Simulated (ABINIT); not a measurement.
**SnS2 (P-3m1): ε∞ along x against volume**

The cell of SnS2 (P-3m1) is scaled evenly and the response computed anew at each volume, on one mesh. The atoms keep their fractional positions. x, y and z are the Cartesian axes of the input cell.

Symmetry: P-3m1, No. 164, trigonal system. Conventional cell: a = 3.639 Å, b = 3.639 Å, c = 5.868 Å, α = 90.00°, β = 90.00°, γ = 120.00°. Around Sn on site a lie 6 S at 2.56 Å. S on site d has 3 Sn at 2.56 Å as nearest neighbours.

Method: ABINIT 10.8.3, PBE, independent particles, k-mesh 12×12×6, Lorentzian half width 0.04 eV.

Launch of the response step: `optic optic.abi`. The series took 30.9 min in all, its band step included, on 4 threads of AMD EPYC (Zen 3) (shared host).

| V/V₀ | V (Å³, primitive cell) | ε∞ along x |
| --- | --- | --- |
| 0.94 | 63.26 | ? |
| 0.97 | 65.28 | 8.833 |
| 1.00 | 67.30 | 8.947 |
| 1.03 | 69.31 | 9.083 |
| 1.06 | 71.33 | 9.237 |

For small changes the quantity should be close to linear in ln V.

Working, on the rows shown:

| x = ln(V/V₀) | y = ε∞ along x |
| --- | --- |
| -0.0304592 | 8.833 |
| 0 | 8.947 |
| 0.0295588 | 9.083 |
| 0.0582689 | 9.237 |

Means: x̄ = 0.014342, ȳ = 9.025. Σ(x − x̄)(y − ȳ) = 0.01992, Σ(x − x̄)² = 0.004374. Slope = 0.01992 / 0.004374 = 4.553; intercept = ȳ − slope · x̄ = 8.9597. The line misses the rows shown by at most 0.013.

Question: Fill in the last column of the withheld row.

Answer: At x = -0.061875 the line gives y = 8.678. The run gave 8.740, so the extrapolation is off by 0.062, 12 % of the range in the table. Beyond its data the fit drifts from the curve.

Between the rows on either side of x = 0 the slope is (9.083 − 8.833) / (0.029559 − (-0.030459)) = 4.165. So d ln ε∞/d ln V = +0.47 at V₀: ε∞ falls under slight compression. The cell comes from an older database entry, whose edges can be off by a per cent or so. Excitons are left out and so are local fields; PBE gaps are as a rule too small. The values come from a sum over the points of one k-mesh and carry its error, which grows as the direct gap shrinks. Spin-orbit coupling is left out.
